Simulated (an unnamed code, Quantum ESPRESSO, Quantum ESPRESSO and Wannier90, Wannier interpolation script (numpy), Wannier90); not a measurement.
# NiPt: anomalous Hall and Nernst conductivities from Wannier functions

Aim: the intrinsic anomalous Hall and Nernst conductivities of NiPt, and how far they are converged.

Calculated with Quantum ESPRESSO and Wannier90; PBE, plane waves, spinors with spin–orbit coupling; Wannier interpolation.

## (1) The starting structure

Symmetry: R-3m, No. 166, trigonal system. Conventional cell: a = 2.707 Å, b = 2.707 Å, c = 12.689 Å, α = 90.00°, β = 90.00°, γ = 120.00°. Ni has 6 Pt at 2.63 Å and 6 Ni at 2.71 Å nearest. Pt has 6 Ni at 2.63 Å and 6 Pt at 2.71 Å nearest. Farther neighbours are not listed.

Structure file:

```cif
data_structure
_symmetry_space_group_name_H-M 'R-3m:H'
_symmetry_Int_Tables_number 166
_cell_length_a 2.7072
_cell_length_b 2.7072
_cell_length_c 12.6889
_cell_angle_alpha 90.000
_cell_angle_beta 90.000
_cell_angle_gamma 120.000
_cell_volume 80.54
loop_
_atom_site_label
_atom_site_type_symbol
_atom_site_symmetry_multiplicity
_atom_site_Wyckoff_symbol
_atom_site_fract_x
_atom_site_fract_y
_atom_site_fract_z
_atom_site_occupancy
Ni1 Ni 3 a 0.00000 0.00000 0.00000 1
Pt1 Pt 3 b 0.66667 0.33333 0.83333 1
```

The cell is taken from the Materials Project. The cell comes from a database of computed structures and need not be a phase that has been made.

## (2) The state with spin–orbit coupling

Without spin–orbit coupling the anomalous Hall conductivity of a collinear magnet vanishes, so the run uses two-component states. It also sets the energy scale for the windows of the Wannier step. With the coupling on, the direction of the moments lowers the symmetry and decides which components may be finite.

Starting order: parallel moments, majority spin along (0.00, 0.00, 1.00).

Contents of scf.in:

```
&control
  calculation = 'scf', prefix = 'w', outdir = './tmp', pseudo_dir = './pseudo'
/
&system
  ibrav = 0, nat = 2, ntyp = 2
  ecutwfc = 83
  occupations = 'smearing', smearing = 'mv', degauss = 0.009996
  nbnd = 55
  noncolin = .true., lspinorb = .true.
  starting_magnetization(1) = 0.083, angle1(1) = 0.0000, angle2(1) = 0.0000
/
&electrons
  conv_thr = 1e-09, mixing_beta = 0.4, mixing_mode = 'TF', electron_maxstep = 100
/
CELL_PARAMETERS angstrom
 1.35359984 0.78150123 4.22964535
 -1.35359984 0.78150123 4.22964535
 0.00000000 -1.56300247 4.22964535
ATOMIC_SPECIES
 Ni 1.0 Ni.upf
 Pt 1.0 Pt.upf
ATOMIC_POSITIONS crystal
 Ni 0.00000000 0.00000000 0.00000000
 Pt 0.50000000 0.50000000 0.50000000
K_POINTS automatic
 9 9 9 0 0 0
```

On the command line:

```
> OMP_NUM_THREADS=1 mpirun -n 2 pw.x -nk 2 -in scf.in > scf.out
```

Log:

```text
[excerpt: banner, timings and solver notes left out]
Program PWSCF v.7.5 starts
     bravais-lattice index     =            0
     lattice parameter (alat)  =       8.5212  a.u.
     unit-cell volume          =     181.1639 (a.u.)^3
     number of atoms/cell      =            2
     number of atomic types    =            2
     number of electrons       =        36.00
     number of Kohn-Sham states=           55
     kinetic-energy cutoff     =      83.0000  Ry
     charge density cutoff     =     332.0000  Ry
     scf convergence threshold =      1.0E-09
     mixing beta               =       0.4000
     number of iterations used =            8  TF        mixing
     Exchange-correlation= PBE
                           (   1   4   3   4   0   0   0)
     Noncollinear calculation with spin-orbit
     celldm(1)=   8.521151  celldm(2)=   0.000000  celldm(3)=   0.000000
     celldm(4)=   0.000000  celldm(5)=   0.000000  celldm(6)=   0.000000
     crystal axes: (cart. coord. in units of alat)
               a(1) = (   0.300186   0.173313   0.938004 )
               a(2) = (  -0.300186   0.173313   0.938004 )
               a(3) = (   0.000000  -0.346625   0.938004 )
     reciprocal axes: (cart. coord. in units 2 pi/alat)
               b(1) = (  1.665632  0.961653  0.355365 )
               b(2) = ( -1.665632  0.961653  0.355365 )
               b(3) = (  0.000000 -1.923306  0.355365 )
     PseudoPot. # 1 for Ni read from file:
     ./pseudo/Ni.upf
     Pseudo is Norm-conserving + core correction, Zval = 18.0
     Generated using ONCVPSP code by D. R. Hamann
     PseudoPot. # 2 for Pt read from file:
     ./pseudo/Pt.upf
     Pseudo is Norm-conserving + core correction, Zval = 18.0
     Generated using ONCVPSP code by D. R. Hamann
     atomic species   valence    mass     pseudopotential
     Ni               18.00     1.00000     Ni( 1.00)
     Pt               18.00     1.00000     Pt( 1.00)
     12 Sym. Ops., with inversion, found
   Cartesian axes
     site n.     atom                  positions (alat units)
         1        Ni     tau(   1) = (   0.0000000   0.0000000   0.0000000  )
         2        Pt     tau(   2) = (   0.0000000  -0.0000000   1.4070055  )
     number of k points=    85  Marzari-Vanderbilt smearing, width (Ry)=  0.0100
                       cart. coord. in units 2pi/alat
        k(    1) = (   0.0000000   0.0000000   0.0000000), wk =   0.0013717
        k(    2) = (   0.0000000  -0.2137007   0.0394850), wk =   0.0082305
[... cut ...]
    17.7995  18.0586  18.3967  18.4249  18.6178  18.6712  18.8907  19.1677
    19.3068  19.6310  19.9834  20.0689  20.3855  20.6821  20.7231  21.2506
    32.7370  32.8377  35.0066  35.0771  36.6700  36.7188  37.0787  37.1512
    37.9001  37.9296  40.3196  40.3615  41.5606  41.6252  44.0268
          k =-0.0000-0.0000 0.4738 (  2322 PWs)   bands (ev):
   -82.7071 -81.8553 -77.9226 -77.7921 -44.3245 -44.0886 -43.0638 -43.0346
   -42.3370 -41.9871 -41.7533 -41.4141 -28.1110 -28.0151 -27.9983 -27.8567
    12.0428  12.0621  14.5800  14.5903  16.2942  16.4085  16.5859  16.6860
    17.4784  17.5970  18.2370  18.5690  18.6761  18.9612  19.1932  19.2406
    19.2826  19.3518  19.4962  19.6929  19.7843  19.8854  20.1508  20.2791
    33.0902  33.2177  36.4331  36.4512  37.1839  37.2217  41.4637  41.5383
    42.0942  42.1464  42.2004  42.2231  42.7303  42.8324  42.8348
          k =-0.0000 1.7096 0.1579 (  2318 PWs)   bands (ev):
   -82.7063 -81.8545 -77.9189 -77.7884 -44.3276 -44.0898 -43.0749 -43.0456
   -42.3416 -41.9892 -41.7533 -41.4190 -28.1207 -28.0519 -28.0146 -27.9006
    12.5673  12.5896  14.7391  14.7580  16.2272  16.3479  16.4390  16.5868
    17.5238  17.6785  18.0238  18.4345  18.6474  18.8280  18.9198  19.1803
    19.2868  19.4747  19.6891  19.7386  19.8921  20.1658  20.3464  20.6794
    33.8756  33.9905  36.1549  36.1984  37.0253  37.0548  38.7561  38.8178
    39.5080  39.5827  41.1955  41.2172  43.1839  43.2145  44.4951
     the Fermi energy is    20.7679 ev
!    total energy              =    -597.17283200 Ry
     estimated scf accuracy    <          4.8E-10 Ry
     smearing contrib. (-TS)   =      -0.00015251 Ry
     internal energy E=F+TS    =    -597.17267948 Ry
     The total energy is F=E-TS. E is the sum of the following terms:
     one-electron contribution =    -227.57721156 Ry
     hartree contribution      =     137.59182515 Ry
     xc contribution           =     -90.55128472 Ry
     ewald contribution        =    -416.63600835 Ry
     total magnetization       =     0.00    -0.00     0.96 Bohr mag/cell
     absolute magnetization    =     1.08 Bohr mag/cell
     convergence has been achieved in  13 iterations
     XML data file, charge density, pseudopotentials, collected wavefunctions
     Called by init_run:
     Called by electrons:
     Called by c_bands:
     Called by *egterg:
     Called by h_psi:
                                        0.00s GPU  (    1800 calls)
     General routines
     Parallel routines
=------------------------------------------------------------------------------=
   JOB DONE.
=------------------------------------------------------------------------------=
=------------------------------------------------------------------------------=
   JOB DONE.
=------------------------------------------------------------------------------=
```

Run time: 8.3 min. Hardware: 2 MPI ranks of Arm Neoverse V2, shared host.

This step gave:

| Property | Result |
| --- | --- |
| Fermi energy | 20.77 eV |
| magnetization | 0, 0, 0.96 μB |
| absolute magnetization | 1.08 μB |

Spin moment in the sphere by atom:

```tsv
atom	x (μB)	y (μB)	z (μB)	size
Ni1	0.000	0.000	0.800	0.800
Pt2	0.000	0.000	0.214	0.214
```

The run ends ferromagnetic, in the typed pattern.

## (3) States along a path

A path that lies mostly off the mesh serves as the test of the interpolation.

Contents of bands.in:

```
&control
  calculation = 'bands', prefix = 'w', outdir = './tmp', pseudo_dir = './pseudo', verbosity = 'low'
/
&system
  ibrav = 0, nat = 2, ntyp = 2
  ecutwfc = 83
  occupations = 'smearing', smearing = 'mv', degauss = 0.009996
  nbnd = 55
  noncolin = .true., lspinorb = .true.
  starting_magnetization(1) = 0.083, angle1(1) = 0.0000, angle2(1) = 0.0000
/
&electrons
  conv_thr = 1e-09, mixing_beta = 0.4, mixing_mode = 'TF', electron_maxstep = 100, diago_full_acc = .true.
/
CELL_PARAMETERS angstrom
 1.35359984 0.78150123 4.22964535
 -1.35359984 0.78150123 4.22964535
 0.00000000 -1.56300247 4.22964535
ATOMIC_SPECIES
 Ni 1.0 Ni.upf
 Pt 1.0 Pt.upf
ATOMIC_POSITIONS crystal
 Ni 0.00000000 0.00000000 0.00000000
 Pt 0.50000000 0.50000000 0.50000000
K_POINTS crystal_b
6
 0.00000000 0.00000000 0.00000000 10
 0.50000000 0.50000000 0.50000000 10
 0.81057397 0.18942603 0.50000000 10
 0.50000000 -0.18942603 0.18942603 10
 0.50000000 0.00000000 -0.00000000 10
 0.00000000 0.00000000 0.00000000 10
```

On the command line:

```
> OMP_NUM_THREADS=1 mpirun -n 2 pw.x -nk 2 -in bands.in > bands.out
```

Log:

```text
[excerpt: banner, timings and solver notes left out]
[banner, memory and clock lines left out]
     bravais-lattice index     =            0
     lattice parameter (alat)  =       8.5212  a.u.
     unit-cell volume          =     181.1639 (a.u.)^3
     number of atoms/cell      =            2
     number of atomic types    =            2
     number of electrons       =        36.00
     number of Kohn-Sham states=           55
     kinetic-energy cutoff     =      83.0000  Ry
     charge density cutoff     =     332.0000  Ry
     Exchange-correlation= PBE
[...]
-82.7069 -81.8551 -77.9226 -77.7921 -44.3256 -44.0915 -43.0643 -43.0324
   -42.3368 -41.9864 -41.7518 -41.4140 -28.1075 -28.0114 -27.9982 -27.8565
    10.9557  10.9621  14.2413  14.3559  16.1580  16.2908  17.2006  17.3903
    17.9157  18.0773  18.1202  18.6462  18.7177  19.0086  19.4356  19.5119
    19.9915  20.0525  20.1971  20.6042  20.6076  20.6431  20.9584  21.2412
    27.0488  27.2966  35.9413  35.9583  39.0867  39.1835  39.7263  39.7959
    40.0864  40.1523  42.7628  42.7804  43.8303  43.8609  45.1617
     XML data file, pseudopotentials, collected wavefunctions
                                        0.00s GPU  (    1071 calls)
                                        0.00s GPU  (    1071 calls)
```

It took 2.7 min on 2 MPI ranks.

## (4) States on the Wannier mesh

This interface needs every point of a uniform mesh, without symmetry, and many empty states for the outer window.

Contents of nscf.in:

```
&control
  calculation = 'nscf', prefix = 'w', outdir = './tmp', pseudo_dir = './pseudo', verbosity = 'low'
/
&system
  ibrav = 0, nat = 2, ntyp = 2
  ecutwfc = 83
  occupations = 'smearing', smearing = 'mv', degauss = 0.009996
  nbnd = 90
  noncolin = .true., lspinorb = .true.
  starting_magnetization(1) = 0.083, angle1(1) = 0.0000, angle2(1) = 0.0000
  nosym = .true., noinv = .true.
/
&electrons
  conv_thr = 1e-09, mixing_beta = 0.4, mixing_mode = 'TF', electron_maxstep = 100, diago_full_acc = .true.
/
CELL_PARAMETERS angstrom
 1.35359984 0.78150123 4.22964535
 -1.35359984 0.78150123 4.22964535
 0.00000000 -1.56300247 4.22964535
ATOMIC_SPECIES
 Ni 1.0 Ni.upf
 Pt 1.0 Pt.upf
ATOMIC_POSITIONS crystal
 Ni 0.00000000 0.00000000 0.00000000
 Pt 0.50000000 0.50000000 0.50000000
K_POINTS crystal
216
 0.0000000000 0.0000000000 0.0000000000 0.00462963
 0.0000000000 0.0000000000 0.1666666667 0.00462963
 0.0000000000 0.0000000000 0.3333333333 0.00462963
 ... (the rest of the uniform mesh)
```

On the command line:

```
> OMP_NUM_THREADS=1 mpirun -n 2 pw.x -nk 2 -in nscf.in > nscf.out
```

Log:

```text
[excerpt: banner, timings and solver notes left out]
[banner, memory and clock lines left out]
     bravais-lattice index     =            0
     lattice parameter (alat)  =       8.5212  a.u.
     unit-cell volume          =     181.1639 (a.u.)^3
     number of atoms/cell      =            2
     number of atomic types    =            2
     number of electrons       =        36.00
     number of Kohn-Sham states=           90
     kinetic-energy cutoff     =      83.0000  Ry
     charge density cutoff     =     332.0000  Ry
[...]
new r_m :   0.2406 (alat units)  2.0499 (a.u.) for type    2
     The potential is recalculated from file :
     ./tmp/w.save/charge-density
     Starting wfcs are   40 randomized atomic wfcs +   50 random wfcs
     Band Structure Calculation
     End of band structure calculation
     Number of k-points >= 100: set verbosity='high' to print the bands.
     the Fermi energy is    20.7298 ev
     (compare with:    20.7679 eV, computed in scf)
     XML data file, pseudopotentials, collected wavefunctions
                                        0.00s GPU  (    3743 calls)
                                        0.00s GPU  (    3743 calls)
```

It took 22 min on 2 MPI ranks; 43 min of CPU time.

## (5) Overlaps, projections and spin matrices

Overlaps between neighbouring points give spreads and the position operator; the spin matrices serve the spin current.

Contents of pw2wan.in:

```
&inputpp
  outdir = './tmp', prefix = 'w', seedname = 'w'
  write_mmn = .true., write_amn = .true., write_spn = .true., spn_formatted = .true.
/
```

On the command line:

```
> OMP_NUM_THREADS=1 mpirun -n 2 pw2wannier90.x -in pw2wan.in > pw2wannier90.out
```

Log:

```text
[excerpt: banner, timings and solver notes left out]
[banner, memory and clock lines left out]
     Reading nscf_save data
     ./tmp/w.save/
     IMPORTANT: XC functional enforced from input :
     Exchange-correlation= PBE
                           (   1   4   3   4   0   0   0)
     Any further DFT definition will be discarded
     Please, verify this is what you really want
     Reading collected, re-writing distributed wavefunctions
      Spin CASE ( non-collinear )
  Wannier mode is: standalone
  -----------------
  *** Reading nnkp
  -----------------
[...]
0.000000    0.000000    0.000000  1  1  1    1.000000
[... cut ...]
  *** Compute  A projections
  Number of local k points =      216
  AMN calculated
  ---------------
  *** Compute  M
  ---------------
  Number of local k points =      216
  MMN calculated
  ------------------
  *** Compute  Spin
  ------------------
  Number of local k points =      216
  SPIN calculated
  *** Orbital terms are not computed
  *** SHC terms are not computed
  ----------------
  *** Write bands
  ----------------
  *** Plot info is not printed
  *** Parity info is not printed
  ------------
  *** Stop pp
  ------------
     Internal routines:
     Internal routines:
```

It took 3 min on 2 MPI ranks; 5.9 min of CPU time.

(Continued in part 2 of 3.)

[Logs and program files are shortened in this print: banners, set-up blocks, solver, clock and traceback lines can be left out without a mark of their own.]

[Logs are printed without paths, hosts, clocks, repeated set-up lines and the standing remarks that a program may print on its own settings, such as how far it seeks lower states.]

[Hosts, paths, dates, database ids (printed as entryN), source tags and the programs' standing remarks are cut or masked in the printed files.]

[Where a cell is said to come from a database of computed structures, the database is the Materials Project.]

[Lattice constants of own cells that a recipe calls measured were typed without a cited source.]
